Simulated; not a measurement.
Computed results, one entry a study. Some values are withheld and marked by numbers in brackets.

**Bands by layer and vacuum level of bilayer InSe**

The cell holds 8 atoms: 4 Se and 4 In. Its edges and angles: a = 4.047 Å, b = 4.047 Å, c = 29.334 Å, α = 90.0°, β = 90.0°, γ = 120.0°. It derives from InSe. How the cell was made: sheets cut from a layered crystal; 2 sheets.; then relaxed. Regions: L1, 1 atom (1 Se); L2, 1 atom (1 In); L3, 1 atom (1 In); rest, 5 atoms (3 Se and 2 In). Vacuum lies along c.

```
method                        : DFT, LDA, plane-wave PAW, default files, scalar-relativistic
program                       : unnamed code
settings of one run           : cutoff 420 eV, 6×6×1 k-mesh, Fermi-Dirac occupations, smearing width 0.02 eV, photon energies (21.2, 100, 150, 1486.7, 5414.7) eV, gaussian fwhm 0.2 eV, lorentzian fwhm at zero 0.2 eV, sample temperature 300 K, light linear, analyser angle 54.7 deg from the beam (unpolarised) or the polarisation (linear), emission gaussian fwhm 0.8 eV, DOS method Gaussian, spectral half width 0.15 eV, supercell matrix ([1, 0, 0], [0, 1, 0], [0, 0, 1]), paw, PAW set soft 2
cost                          : 6 runs, 3.9 min in all on 4 threads of Arm Neoverse V2, shared host (the runs of this entry)
notes                         : The program’s warnings: xc potential rough in thin density. Spin–orbit coupling is left out, which matters for the heavy atoms here. The affinity uses the Kohn–Sham gap, which is too small, so the true affinity is lower and the true ionisation potential usually higher.
ionisation potential          : 5.61 eV
electron affinity (Kohn–Sham) : [1]
```

Q: Give the missing entries.

[1] electron affinity (Kohn–Sham) (InSe): 5.03 eV. The valence top of bilayer InSe lies 5.61 eV below the vacuum and the lowest empty level 5.03 eV.

[Logs are printed without paths, hosts, clocks, repeated set-up lines and the standing remarks that a program may print on its own settings, such as how far it seeks lower states.]

[Hosts, paths, dates, database ids (printed as entryN), source tags and the programs' standing remarks are cut or masked in the printed files.]

[Maps of the electrostatic potential energy from the program leave out the sawtooth potential of an applied field or a dipole correction, so their vacuum need not be flat; work functions include it.]
